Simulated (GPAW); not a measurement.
# Calculated records

Some values are withheld and marked by numbers in brackets.

**Angle-resolved view of monolayer P, strain -2 %**

The cell holds 4 atoms: 4 P. Its edges and angles: a = 4.292 Å, b = 3.250 Å, c = 17.131 Å, α = 90.0°, β = 90.0°, γ = 90.0°. It derives from P. How the cell was made: sheets cut from a layered crystal; 1 sheet; biaxial strain (%): -2.; then relaxed. Regions: L1, 2 atoms (2 P); L2, 2 atoms (2 P). Vacuum lies along c.

* method: DFT, PBEsol, PAW datasets of GPAW, plane waves, scalar-relativistic
* program: GPAW 26.7.0
* settings of one run: cutoff 420 eV, 6×8×1 k-mesh, Fermi-Dirac occupations, smearing width 0.02 eV, gpaw pw, DOS method Gaussian, spectral half width 0.05 eV, supercell matrix ([1, 0, 0], [0, 1, 0], [0, 0, 1]), primitive lattice ([4.291714, 0.0, 0.0], [0.0, 3.250072, 0.0], [0.0, 0.0, 17.130768]) Å, weights of the smooth orbitals' Fourier coefficients, renormalised
* cost: 2 runs, 2 min in all on 2 MPI ranks of Intel Xeon at 2.80GHz (Skylake/Cascade Lake), shared host (the runs of this entry)
* notes: The affinity uses the Kohn–Sham gap, which is too small, so the true affinity is lower and the true ionisation potential usually higher.
* ionisation potential: [1]
* electron affinity (Kohn–Sham): [2]

**Question.** What are the withheld values?

[1] ionisation potential (P): 4.79 eV. The valence top of monolayer P, strain -2 % lies 4.79 eV below the vacuum and the lowest empty level 4.35 eV.
[2] electron affinity (Kohn–Sham) (P): 4.35 eV. The valence top of monolayer P, strain -2 % lies 4.79 eV below the vacuum and the lowest empty level 4.35 eV.

[Hosts, paths, dates, database ids (printed as entryN), source tags and the programs' standing remarks are cut or masked in the printed files.]

[Maps of the electrostatic potential energy from the unnamed code leave out the sawtooth potential of an applied field or a dipole correction, so their vacuum need not be flat; work functions include it.]
